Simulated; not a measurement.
# CmPd3: which magnetic order is lowest

Does CmPd3 prefer parallel or opposed moments?

Method: PBEsol with U = 2 eV on Cm f; plane-wave spin-polarised DFT, collinear, default PAW files, self-consistent single point.

This is a report of a sequence of runs, with most program output left out.

In doubt: an open 5f shell, unless half filled, can sit in one of many states (steps 2, 3, 4, 5, 6), so energies may not be the lowest and differences between runs may mislead; couplings from runs with rigid moments are approximate, which bears on exchange couplings and what follows from them.

### Step 1. Starting point

Symmetry: Pm-3m, No. 221, cubic system. Conventional cell: a = 4.147 Å, b = 4.147 Å, c = 4.147 Å, α = 90.00°, β = 90.00°, γ = 90.00°. Nearest to Cm lie 12 Pd at 2.93 Å. Pd has 4 Cm at 2.93 Å and 8 Pd at 2.93 Å nearest. Farther neighbours are not listed.

### Step 2. Order 1, typed as ferro +

The first start has every moment pointing the same way.

The input, input.yaml:

```yaml
crystal:
  lattice:
    - [4.147, 0.0, 0.0]
    - [0.0, 4.147, 0.0]
    - [0.0, 0.0, 4.147]
  atoms:
    - { symbol: Cm, position: [0.0, 0.0, 0.0], spin: 7.0 }
    - { symbol: Pd, position: [0.0, 0.5, 0.5] }
    - { symbol: Pd, position: [0.5, 0.0, 0.5] }
    - { symbol: Pd, position: [0.5, 0.5, 0.0] }
magnetization:
  spin_polarized: true
kpoints:
  mp_grid: { grid: [12, 12, 12] }
hamiltonian:
  xc: pbesol
  hubbard:
    sites: [{ species: Cm, l: f, u_eff: 2.0 }]
    projectors: ortho-atomic
scf:
  occupations: { method: fermi_dirac, width: 0.05 }
checkpoint:
  write: ground.run
  compress: false
  write_wavefunctions: false
  write_every: 100000
```

Run with:

```bash
dft run input.yaml --threads 4 --pin off --max-ram 8192MiB --backend cpu --events-out ev --progress --plain --runs-dir out
```

The job ended after 11 s (4 threads of Arm Neoverse V1, shared host; peak memory 0.81 GiB).

Site moment by atom:

```
atom  site moment (μB)
 Cm1              6.74
 Pd2              0.02
 Pd3              0.02
 Pd4              0.02
```

The run ends ferromagnetic, with moments up to 6.74 μB.

### Step 3. Order 2, typed as antiferro q=(1/2,1/2,1/2) +−

Wavevectors q are in fractions of the reciprocal vectors of the first cell as typed.

Opposed moments come next; the k mesh has the same density, so that energies compare.

To compare like with like, the orbital state of the lowest run so far is carried over.

This order needs a doubled cell of 8 atoms.

The input, input.yaml:

```yaml
crystal:
  lattice:
    - [8.294, 0.0, 0.0]
    - [4.147, 4.147, 0.0]
    - [4.147, 0.0, 4.147]
  atoms:
    - { symbol: Cm, position: [0.0, 0.0, 0.0], spin: 7.0 }
    - { symbol: Cm, position: [0.5, 0.0, 0.0], spin: -7.0 }
    - { symbol: Pd, position: [0.5, 0.5, 0.5] }
    - { symbol: Pd, position: [0.0, 0.5, 0.5] }
    - { symbol: Pd, position: [0.0, 0.0, 0.5] }
    - { symbol: Pd, position: [0.5, 0.0, 0.5] }
    - { symbol: Pd, position: [0.0, 0.5, 0.0] }
    - { symbol: Pd, position: [0.5, 0.5, 0.0] }
magnetization:
  spin_polarized: true
kpoints:
  mp_grid: { grid: [6, 12, 12] }
hamiltonian:
  xc: pbesol
  hubbard:
    occupation_matrices:
      a0_more:
        matrix:
          - [0.9974, 0.0, 0.0, 0.0, 0.0, 0.0, 0.0]
          - [0.0, 0.9975, 0.0, 0.0, 0.0, 0.0001, 0.0]
          - [0.0, 0.0, 0.9975, 0.0, 0.0, 0.0, -0.0001]
          - [0.0, 0.0, 0.0, 0.9975, 0.0, 0.0, 0.0]
          - [0.0, 0.0, 0.0, 0.0, 0.998, 0.0, 0.0]
          - [0.0, 0.0001, 0.0, 0.0, 0.0, 0.9974, 0.0]
          - [0.0, 0.0, -0.0001, 0.0, 0.0, 0.0, 0.9974]
      a0_less:
        matrix:
          - [0.0189, 0.0, 0.0, 0.0, 0.0, 0.0, 0.0]
          - [0.0, 0.0266, 0.0, 0.0, 0.0, 0.0059, 0.0]
          - [0.0, 0.0, 0.0266, 0.0, 0.0, 0.0, -0.0059]
          - [0.0, 0.0, 0.0, 0.0312, 0.0, 0.0, 0.0]
          - [0.0, 0.0, 0.0, 0.0, 0.027, 0.0, 0.0]
          - [0.0, 0.0059, 0.0, 0.0, 0.0, 0.0235, 0.0]
          - [0.0, 0.0, -0.0059, 0.0, 0.0, 0.0, 0.0235]
    sites:
      - { site: 0, l: f, u_eff: 2.0, starting_ns: [{ spin: up, occupation_matrix: a0_more }, { spin: down, occupation_matrix: a0_less }] }
      - { site: 1, l: f, u_eff: 2.0, starting_ns: [{ spin: up, occupation_matrix: a0_less }, { spin: down, occupation_matrix: a0_more }] }
    projectors: ortho-atomic
scf:
  occupations: { method: fermi_dirac, width: 0.05 }
  lower_state_search: "off"
checkpoint:
  write: ground.run
  compress: false
  write_wavefunctions: false
  write_every: 100000
```

Wall time 30 s (4 threads); peak memory 2.1 GiB.

Site moment by atom:

```
atom  site moment (μB)
 Cm1              6.74
 Cm2             -6.74
 Pd3              0.00
 Pd4              0.00
 Pd5              0.00
 Pd6              0.00
 Pd7              0.00
 Pd8              0.00
```

The run ends antiferromagnetic, with moments up to 6.74 μB, 2.88 meV an atom below the first run in free energy.

### Step 4. Run 3 (antiferro q=(0,0,1/2) +−)

The density is converged from the given moments; the state reached depends on that start.

The shells start from the occupation matrices of the lowest run so far, in the hope that the orders share one orbital state.

This order needs a doubled cell of 8 atoms.

This run holds the same structure in another cell (a 8.294 → 4.147 Å, b 5.865 → 4.147 Å, c 5.865 → 8.294 Å, α 60.0 → 90.0°, β 45.0 → 90.0°, γ 45.0 → 90.0°).

The input, input.yaml:

```yaml
crystal:
  lattice:
    - [4.147, 0.0, 0.0]
    - [0.0, 4.147, 0.0]
    - [0.0, 0.0, 8.294]
  atoms:
    - { symbol: Cm, position: [0.0, 0.0, 0.0], spin: 7.0 }
    - { symbol: Cm, position: [0.0, 0.0, 0.5], spin: -7.0 }
    - { symbol: Pd, position: [0.0, 0.5, 0.25] }
    - { symbol: Pd, position: [0.0, 0.5, 0.75] }
    - { symbol: Pd, position: [0.5, 0.0, 0.25] }
    - { symbol: Pd, position: [0.5, 0.0, 0.75] }
    - { symbol: Pd, position: [0.5, 0.5, 0.0] }
    - { symbol: Pd, position: [0.5, 0.5, 0.5] }
magnetization:
  spin_polarized: true
kpoints:
  mp_grid: { grid: [12, 12, 6] }
hamiltonian:
  xc: pbesol
  hubbard:
    occupation_matrices:
      a0_more:
        matrix:
          - [0.9972, 0.0, 0.0, 0.0, 0.0, 0.0, 0.0]
          - [0.0, 0.9974, 0.0, 0.0, 0.0, 0.0002, 0.0]
          - [0.0, 0.0, 0.9974, 0.0, 0.0, 0.0, -0.0002]
          - [0.0, 0.0, 0.0, 0.9975, 0.0, 0.0, 0.0]
          - [0.0, 0.0, 0.0, 0.0, 0.998, 0.0, 0.0]
          - [0.0, 0.0002, 0.0, 0.0, 0.0, 0.9973, 0.0]
          - [0.0, 0.0, -0.0002, 0.0, 0.0, 0.0, 0.9973]
      a0_less:
        matrix:
          - [0.0194, 0.0, 0.0, 0.0, 0.0, 0.0, 0.0]
          - [0.0, 0.0267, 0.0, 0.0, 0.0, 0.0057, 0.0]
          - [0.0, 0.0, 0.0267, 0.0, 0.0, 0.0, -0.0057]
          - [0.0, 0.0, 0.0, 0.0311, 0.0, 0.0, 0.0]
          - [0.0, 0.0, 0.0, 0.0, 0.0266, 0.0, 0.0]
          - [0.0, 0.0057, 0.0, 0.0, 0.0, 0.0238, 0.0]
          - [0.0, 0.0, -0.0057, 0.0, 0.0, 0.0, 0.0238]
    sites:
      - { site: 0, l: f, u_eff: 2.0, starting_ns: [{ spin: up, occupation_matrix: a0_more }, { spin: down, occupation_matrix: a0_less }] }
      - { site: 1, l: f, u_eff: 2.0, starting_ns: [{ spin: up, occupation_matrix: a0_less }, { spin: down, occupation_matrix: a0_more }] }
    projectors: ortho-atomic
scf:
  occupations: { method: fermi_dirac, width: 0.05 }
  lower_state_search: "off"
checkpoint:
  write: ground.run
  compress: false
  write_wavefunctions: false
  write_every: 100000
```

Run time: 38 s. Hardware: 4 threads; peak memory 2.2 GiB.

Site moment by atom:

```
atom  site moment (μB)
 Cm1              6.73
 Cm2             -6.73
 Pd3              0.00
 Pd4              0.00
 Pd5              0.00
 Pd6              0.00
 Pd7              0.02
 Pd8             -0.02
```

The run ends antiferromagnetic, with moments up to 6.73 μB, 0.782 meV an atom below the first run in free energy.

### Step 5. Order 4, typed as antiferro q=(0,1/2,1/2) +−

A self-consistent run from these starting moments shows which magnetic state they lead to.

To compare like with like, the orbital state of the lowest run so far is carried over.

This order needs a doubled cell of 8 atoms.

This run holds the same structure in another cell (b 4.147 → 8.294 Å, c 8.294 → 5.865 Å, α 90.0 → 45.0°).

input.yaml, the sections that differ from step 4:

```yaml
crystal:
  lattice:
    - [4.147, 0.0, 0.0]
    - [0.0, 8.294, 0.0]
    - [0.0, 4.147, 4.147]
  atoms:
    - { symbol: Cm, position: [0.0, 0.0, 0.0], spin: 7.0 }
    - { symbol: Cm, position: [0.0, 0.5, 0.0], spin: -7.0 }
    - { symbol: Pd, position: [0.0, 0.0, 0.5] }
    - { symbol: Pd, position: [0.0, 0.5, 0.5] }
    - { symbol: Pd, position: [0.5, 0.75, 0.5] }
    - { symbol: Pd, position: [0.5, 0.25, 0.5] }
    - { symbol: Pd, position: [0.5, 0.25, 0.0] }
    - { symbol: Pd, position: [0.5, 0.75, 0.0] }
kpoints:
  mp_grid: { grid: [12, 6, 12] }
# magnetization, hamiltonian, scf, checkpoint: as in step 4
```

Elapsed: 64 s, on 4 threads; peak memory 3.2 GiB; 4.2 min of CPU time.

The run ends antiferromagnetic, with moments up to 6.74 μB, 1.84 meV an atom below the first run in free energy.

### Step 6. Run 5 (ferro +)

The same order again, its shells started from the orbital state of the lowest run.

input.yaml: that of step 5 with these lines changed.

```diff
@@ -3,13 +3,9 @@
     - [4.147, 0.0, 0.0]
-    - [0.0, 8.294, 0.0]
-    - [0.0, 4.147, 4.147]
+    - [0.0, 4.147, 0.0]
+    - [0.0, 0.0, 4.147]
   atoms:
     - { symbol: Cm, position: [0.0, 0.0, 0.0], spin: 7.0 }
-    - { symbol: Cm, position: [0.0, 0.5, 0.0], spin: -7.0 }
-    - { symbol: Pd, position: [0.0, 0.0, 0.5] }
     - { symbol: Pd, position: [0.0, 0.5, 0.5] }
-    - { symbol: Pd, position: [0.5, 0.75, 0.5] }
-    - { symbol: Pd, position: [0.5, 0.25, 0.5] }
-    - { symbol: Pd, position: [0.5, 0.25, 0.0] }
-    - { symbol: Pd, position: [0.5, 0.75, 0.0] }
+    - { symbol: Pd, position: [0.5, 0.0, 0.5] }
+    - { symbol: Pd, position: [0.5, 0.5, 0.0] }
 magnetization:
@@ -17,3 +13,3 @@
 kpoints:
-  mp_grid: { grid: [12, 6, 12] }
+  mp_grid: { grid: [12, 12, 12] }
 hamiltonian:
@@ -42,3 +38,2 @@
       - { site: 0, l: f, u_eff: 2.0, starting_ns: [{ spin: up, occupation_matrix: a0_more }, { spin: down, occupation_matrix: a0_less }] }
-      - { site: 1, l: f, u_eff: 2.0, starting_ns: [{ spin: up, occupation_matrix: a0_less }, { spin: down, occupation_matrix: a0_more }] }
     projectors: ortho-atomic
```

It took 26 s on 4 threads; peak memory 1.2 GiB.

The run ends ferromagnetic, with moments up to 6.74 μB.

It ends on the same state as the earlier run of this order.

### Step 7. Ranking

Lowest of the starts tried; no proof of the ground state. Ranking, by row:

```
                 typed order        final state  order kept  energy over the lowest (meV an atom)  energy (meV a magnetic atom)  largest moment (μB)  net moment (μB a cell)  atoms
antiferro q=(1/2,1/2,1/2) +-  antiferromagnetic         yes                                     0                             0                6.744                       0      8
  antiferro q=(0,1/2,1/2) +-  antiferromagnetic         yes                                 1.043                         4.174                6.735                       0      8
    antiferro q=(0,0,1/2) +-  antiferromagnetic         yes                                 2.102                         8.407                6.731                       0      8
                     ferro +      ferromagnetic         yes                                 2.884                         11.54                6.735                   7.062      4
```

### Step 8. Do the couplings give these energies?

Couplings from a run on the lowest state (rigid moments), for some of the shells:

```
 pair  distance (Å)  mean J (meV)  range within the shell (meV)
Cm–Cm          4.15        -0.769                             0
Cm–Cm          5.86        0.0375                             0
Cm–Cm          7.18        0.0585                             0
Cm–Cm          8.29       -0.0106                             0
Cm–Cm          9.27        0.0247                             0
```

With E = −Σ J e·e over ordered pairs, summed pair by pair out to 10.16 Å, the orders cost (meV a magnetic atom):

```
                 typed order  self-consistent  from the couplings
antiferro q=(1/2,1/2,1/2) +-              0.0                 0.0
  antiferro q=(0,1/2,1/2) +-              4.2                 1.7
    antiferro q=(0,0,1/2) +-              8.4                 5.3
                     ferro +             11.5                 7.1
```

### Step 9. Outcome

```json
{
 "lowest state found": "antiferromagnetic (typed antiferro q=(1/2,1/2,1/2) +−)",
 "largest site moment in that state": "6.74 μB",
 "net moment a cell in that state": "0 μB",
 "next state": "antiferromagnetic, 4.17 meV a magnetic atom higher"
}
```

What this shows: Of the runs that finished, the antiferromagnetic state from the start «antiferro q=(1/2,1/2,1/2) +−» lies lowest, with moments up to 6.74 μB, 4.2 meV a magnetic atom below the next, another antiferromagnetic state. The moments on Cm change by no more than 1 % between the orders, so they keep their size. A coupling run on the lowest state with moments reads a negative rotation (-3.0 meV a cell at q = (0.14, 0.00, 0.00) of its cell, a point of a coarse mesh), so another order, collinear or not, may lie lower; for orders in the ranking the self-consistent energies outweigh this reading. The couplings rank the orders as the self-consistent runs do; the largest miss is 4.43 meV, on an order at 11.5 meV. These are free energies at a smearing of 0.05 eV.

**Limits.** Only free energies at a smearing of 0.05 eV are compared; with states at the Fermi level the differences shift at zero width. Only the starts of this study were tried, which is no proof of the ground state: further patterns and wavevectors are not in the ranking. The cell is a database entry; whether it is the phase that this substance takes at low temperature was not checked, so the results belong to this structure alone. The program's own search for lower states was off in the run that this rests on. Open f shells have many stationary orbital fillings and no spin–orbit coupling acts here, so the state need not be the lowest and spin-only moments miss the orbital part.

[Logs and program files are shortened in this print: banners, set-up blocks, solver, clock and traceback lines can be left out without a mark of their own.]

[Logs are printed without paths, hosts, clocks, repeated set-up lines and the standing remarks that a program may print on its own settings, such as how far it seeks lower states.]

[Hosts, paths, dates, database ids (printed as entryN), source tags and the programs' standing remarks are cut or masked in the printed files.]

[Where a cell is said to come from a database of computed structures, the database is the Materials Project.]
